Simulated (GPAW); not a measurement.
# Br K-edge XANES of Br (Immm), part 2 of 2

Aim: the dependence of the Br K near-edge features of Br (Immm) on volume.

GPAW 26.7.0; X-ray absorption from dipole matrix elements to empty bands, plane-wave PAW LDA.

So far. Step 6 (Spectrum with XCH, Br atom 1): Against the first run the r.m.s. difference is 4 %. The highest intensity below 24 eV goes from 17.4 eV (1.51) to 17.8 eV (1.46). Step 8 (Spectrum with XCH, Br atom 1): The scaled spectrum changes by 2 % r.m.s. The highest intensity below 24 eV goes from 17.4 eV (1.51) to 17.2 eV (1.53).

This is not the structure that solid Br takes at ambient pressure (space group No. 64); it is a model or a phase of other conditions.

## (10) Spectrum with XCH, Br atom 1

Changed against the first core-hole run: volume scale from 1 to 1.06.

Contents of xas.py:

```python
import numpy as np
from ase import Atoms
from ase.parallel import parprint, paropen
from gpaw import GPAW, PW, FermiDirac, Mixer, MixerDif, setup_paths
from gpaw.test import gen
setup_paths.insert(0, '.')
gen('Br', name='fch1s', xcname='LDA', corehole=(1, 0, 1), write_xml=True)
from gpaw.mpi import world
world.barrier()

atoms = Atoms('Br5',
    cell=[[3.9360167, -1.7537312, -3.64816567],
     [-3.9360167, 1.7537312, -3.64816567],
     [5.24802226, 3.5074624, 0]],
    scaled_positions=[[0, 0, 0],
     [0.2, 0.8, 0.2],
     [0.4, 0.6, 0.4],
     [0.6, 0.4, 0.6],
     [0.8, 0.2, 0.8]],
    pbc=True)
atoms.calc = calc = GPAW(legacy_gpaw=True, mode=PW(430, force_complex_dtype=True), xc='LDA', setups={0: 'fch1s'},
    kpts={'size': (5, 5, 5), 'gamma': True}, occupations=FermiDirac(0.1),
    charge=-1, mixer=Mixer(0.1, 5, 50), maxiter=150,
    convergence={'density': 0.0001, 'eigenstates': 1e-6}, txt='scf.txt')
energy = atoms.get_potential_energy() + calc.get_reference_energy()
ef = calc.get_fermi_level()
out = dict(energy=energy, fermi=ef, forces=atoms.get_forces().tolist())
parprint(f'all-electron energy {energy:.4f} eV, Fermi level {ef:.4f} eV')
ev = np.array([[calc.get_eigenvalues(k, s) for k in range(len(calc.get_ibz_k_points()))] for s in range(calc.get_number_of_spins())])
out['homo'], out['lumo'], out['counts'] = ev[ev < ef].max(), ev[ev > ef].min(), sorted(set((ev < ef).sum((0, 2)).tolist()))
out['filled'] = (ev[:, 0] < ef).sum(1).tolist()

from ase.units import Ha
from gpaw.xas import dipole_matrix_elements
nb = int(calc.get_number_of_electrons() / 2) + 103
top, nb = nb, nb + 8 + nb // 12
nscf = calc.fixed_density(kpts={'size': (5, 5, 5), 'gamma': True}, nbands=nb,
    convergence={'bands': top, 'eigenstates': 5e-3}, maxiter=60, txt='nscf.txt')
cell = atoms.cell.array
ops = [cell.T @ U.T @ np.linalg.inv(cell.T) for U in nscf.wfs.kd.symmetry.op_scc]
E = np.arange(-6, 34, 0.1)
fwhm = np.interp(E, [4, 25], [2.52, 3.5])
Y, X, zero, highest = 0, 0, 1e9, 1e9
for spin in range(nscf.get_number_of_spins()):
    wfs = nscf.wfs
    mine = wfs.bd.get_slice()  # this rank's bands
    A = dipole_matrix_elements(wfs.setups[0])
    eps = np.zeros((wfs.kd.nibzkpts, nb))
    d = np.zeros((3, A.shape[1], wfs.kd.nibzkpts, nb), complex)
    for kpt in wfs.kpt_u:
        if kpt.s == spin and 0 in kpt.P_ani:
            eps[kpt.k, mine] = kpt.eps_n * Ha
            d[:, :, kpt.k, mine] = (kpt.weight * wfs.nspins / 2) ** 0.5 * np.inner(A, kpt.P_ani[0])
    world.sum(eps)
    world.sum(d)
    T = np.einsum('amkn,bmkn->abkn', d, d.conj()).real
    T = sum(np.einsum('ai,ijkn,bj->abkn', R, T, R) for R in ops) / len(ops)
    empty = eps > ef
    zero, highest = min(zero, eps[empty].min()), min(highest, eps[:, top - 1].min())
    lines = [(eps, T, empty)] if spin == 0 else lines + [(eps, T, empty)]
for eps, T, empty in lines:
    f = np.einsum('aakn->akn', T).reshape(3, -1)
    x = eps.ravel() - zero
    w = np.interp(x, E, fwhm) / 2.35482
    g = np.exp(-0.5 * ((E[:, None] - x) / w) ** 2) / (w * (2 * np.pi) ** 0.5)
    Y = Y + (f * empty.ravel()) @ g.T
    X = X + (f * ~empty.ravel()) @ g.T
out.update(E=E.round(2).tolist(), xas=Y.tolist(), xes=X.tolist(), zero=zero, valid=highest - zero, nk=len(eps), nb=nb)
for i in range(0, len(E), 10):
    parprint(f'{E[i]:7.2f}', *(f'{v:10.3e}' for v in Y[:, i]))
import json
with paropen('out.json', 'w') as f:
    json.dump(out, f)
```

Started as:

```sh
> OMP_NUM_THREADS=1 mpirun -n 4 gpaw python xas.py
```

It took 84 s on 4 MPI ranks of Arm Neoverse V1, shared host; peak memory 0.34 GiB; 5.6 min of CPU time.

```csv
E (eV),first run,this run
-2.0,0.07,0.08
-1.0,0.38,0.40
0.0,0.93,0.95
1.0,1.20,1.20
2.0,1.06,1.05
3.0,0.85,0.77
4.0,0.49,0.37
5.0,0.22,0.16
6.0,0.32,0.29
7.0,0.69,0.67
8.0,1.09,1.10
9.0,1.29,1.31
10.0,1.18,1.17
11.0,0.91,0.88
12.0,0.74,0.74
13.0,0.81,0.86
14.0,1.02,1.10
15.0,1.24,1.32
16.0,1.40,1.47
17.0,1.50,1.55
18.0,1.49,1.49
19.0,1.38,1.37
20.0,1.28,1.27
21.0,1.23,1.24
22.0,1.21,1.24
23.0,1.22,1.27
24.0,1.26,1.30
25.0,1.29,1.31
26.0,1.29,1.28
27.0,1.27,1.26
28.0,1.24,1.25
29.0,1.23,1.26
30.0,1.23,1.26
31.0,1.23,1.26
32.0,1.22,1.27
```

Against the first run the r.m.s. difference is 4 %. The highest intensity below 24 eV goes from 17.4 eV (1.51) to 17.0 eV (1.55).

The photon energy of the zero moves by -0.16 eV.

## (11) The volumes side by side

```
volume  nearest distance (Å)  shift of the zero (eV)  maximum 1 (eV above own zero)  maximum 2 (eV above own zero)  maximum 3 (eV above own zero)  maximum 4 (eV above own zero)
  0.94                 2.521                   +0.17                            1.0                            9.2                           17.8                           26.6
     1                 2.574                   +0.00                            1.0                            9.2                           17.4                           25.6
  1.03                 2.599                   -0.08                            1.0                            9.0                           17.2                           25.0
  1.06                 2.624                   -0.16                            1.0                            9.0                           17.0                           24.6
```

The curves, each shifted by its zero's change so that they share one photon-energy axis, counted from the zero at V × 1:

| E (eV) | V × 0.94 | V × 1 | V × 1.03 | V × 1.06 |
| --- | --- | --- | --- | --- |
| -2.0 | 0.05 | 0.07 | 0.09 | 0.11 |
| -1.0 | 0.30 | 0.38 | 0.44 | 0.48 |
| 0.0 | 0.83 | 0.93 | 0.98 | 1.02 |
| 1.0 | 1.19 | 1.20 | 1.19 | 1.20 |
| 2.0 | 1.08 | 1.06 | 1.03 | 1.01 |
| 3.0 | 0.92 | 0.85 | 0.77 | 0.71 |
| 4.0 | 0.70 | 0.49 | 0.39 | 0.31 |
| 5.0 | 0.36 | 0.22 | 0.19 | 0.16 |
| 6.0 | 0.33 | 0.32 | 0.34 | 0.34 |
| 7.0 | 0.64 | 0.69 | 0.72 | 0.74 |
| 8.0 | 1.03 | 1.09 | 1.13 | 1.15 |
| 9.0 | 1.25 | 1.29 | 1.30 | 1.31 |
| 10.0 | 1.20 | 1.18 | 1.15 | 1.13 |
| 11.0 | 0.97 | 0.91 | 0.87 | 0.85 |
| 12.0 | 0.77 | 0.74 | 0.74 | 0.75 |
| 13.0 | 0.75 | 0.81 | 0.85 | 0.89 |
| 14.0 | 0.91 | 1.02 | 1.08 | 1.13 |
| 15.0 | 1.13 | 1.24 | 1.30 | 1.35 |
| 16.0 | 1.30 | 1.40 | 1.45 | 1.49 |
| 17.0 | 1.42 | 1.50 | 1.53 | 1.55 |
| 18.0 | 1.46 | 1.49 | 1.48 | 1.47 |
| 19.0 | 1.41 | 1.38 | 1.36 | 1.35 |
| 20.0 | 1.30 | 1.28 | 1.27 | 1.27 |
| 21.0 | 1.23 | 1.23 | 1.23 | 1.24 |
| 22.0 | 1.19 | 1.21 | 1.23 | 1.25 |
| 23.0 | 1.17 | 1.22 | 1.25 | 1.28 |
| 24.0 | 1.19 | 1.26 | 1.29 | 1.31 |
| 25.0 | 1.23 | 1.29 | 1.30 | 1.30 |
| 26.0 | 1.28 | 1.29 | 1.29 | 1.28 |
| 27.0 | 1.28 | 1.27 | 1.26 | 1.26 |
| 28.0 | 1.26 | 1.24 | 1.24 | 1.25 |
| 29.0 | 1.23 | 1.23 | 1.24 | 1.26 |
| 30.0 | 1.21 | 1.23 | 1.25 | 1.26 |
| 31.0 | 1.20 | 1.23 | 1.24 | 1.26 |
| 32.0 | 1.19 | 1.22 | 1.24 | 1.27 |

## (12) Results

```
absorber and edge             : Br K, atom 1 of the ground-state input (counted from 1)
surroundings                  : 2 Br at 2.57 Å (linear, site symmetry mmm)
highest intensity below 24 eV : 17.4 eV above the zero, height 1.51
```

What this shows: From V × 0.94 to V × 1.06 the nearest distance grows by 0.103 Å and the zero moves by -0.33 eV. Above their own zero, the maxima move from 1.0 to 1.0 eV, from 9.2 to 9.0 eV, from 17.8 to 17.0 eV and from 26.6 to 24.6 eV. The one highest in energy moves most, in the direction that the rule ΔE·R² ≈ constant for scattering resonances gives. The Br K edge of atom 1, with 2 Br at 2.57 Å (linear, site symmetry mmm), has its highest intensity of the first 24 eV at 17.4 eV above the zero, 1.5 times the mean level of the first 20 eV (Gaussian full width 2.52 eV up to 4 eV, rising linearly to 3.5 eV at 25 eV). At the Br K edge of atom 1 polarisation matters most near 1.2 eV, where the curves differ by 3.3 on this scale. The script folds with a Gaussian, whereas the core hole's own line is a Lorentzian, so the onset is too steep and the first peak too high. The primitive cell holds an odd number of electrons, so a spin-paired run has to come out metallic; that is right for a metal, but some such compounds are magnetic or distorted insulators. The holes are only 5.5 Å apart, so the shape is probably not converged with cell size; no larger cell was run here. Lifetime broadening is put in by hand, and intensities beyond about 20 eV depend on it and on the partial waves. The structure is a computed Materials Project entry and may be a hypothetical form.

[Logs are printed without paths, hosts, clocks, repeated set-up lines and the standing remarks that a program may print on its own settings, such as how far it seeks lower states.]

[Hosts, paths, dates, database ids (printed as entryN), source tags and the programs' standing remarks are cut or masked in the printed files.]

[Lists of maxima count a maximum above −3 eV only where it reaches 4 % of the highest in the window and stands out from its surroundings by 2 % of it (1.5 % where it reaches 55 %); shoulders and weaker maxima are passed over, and of the rest the first, up to two pre-edge ones and the few strongest are named.]
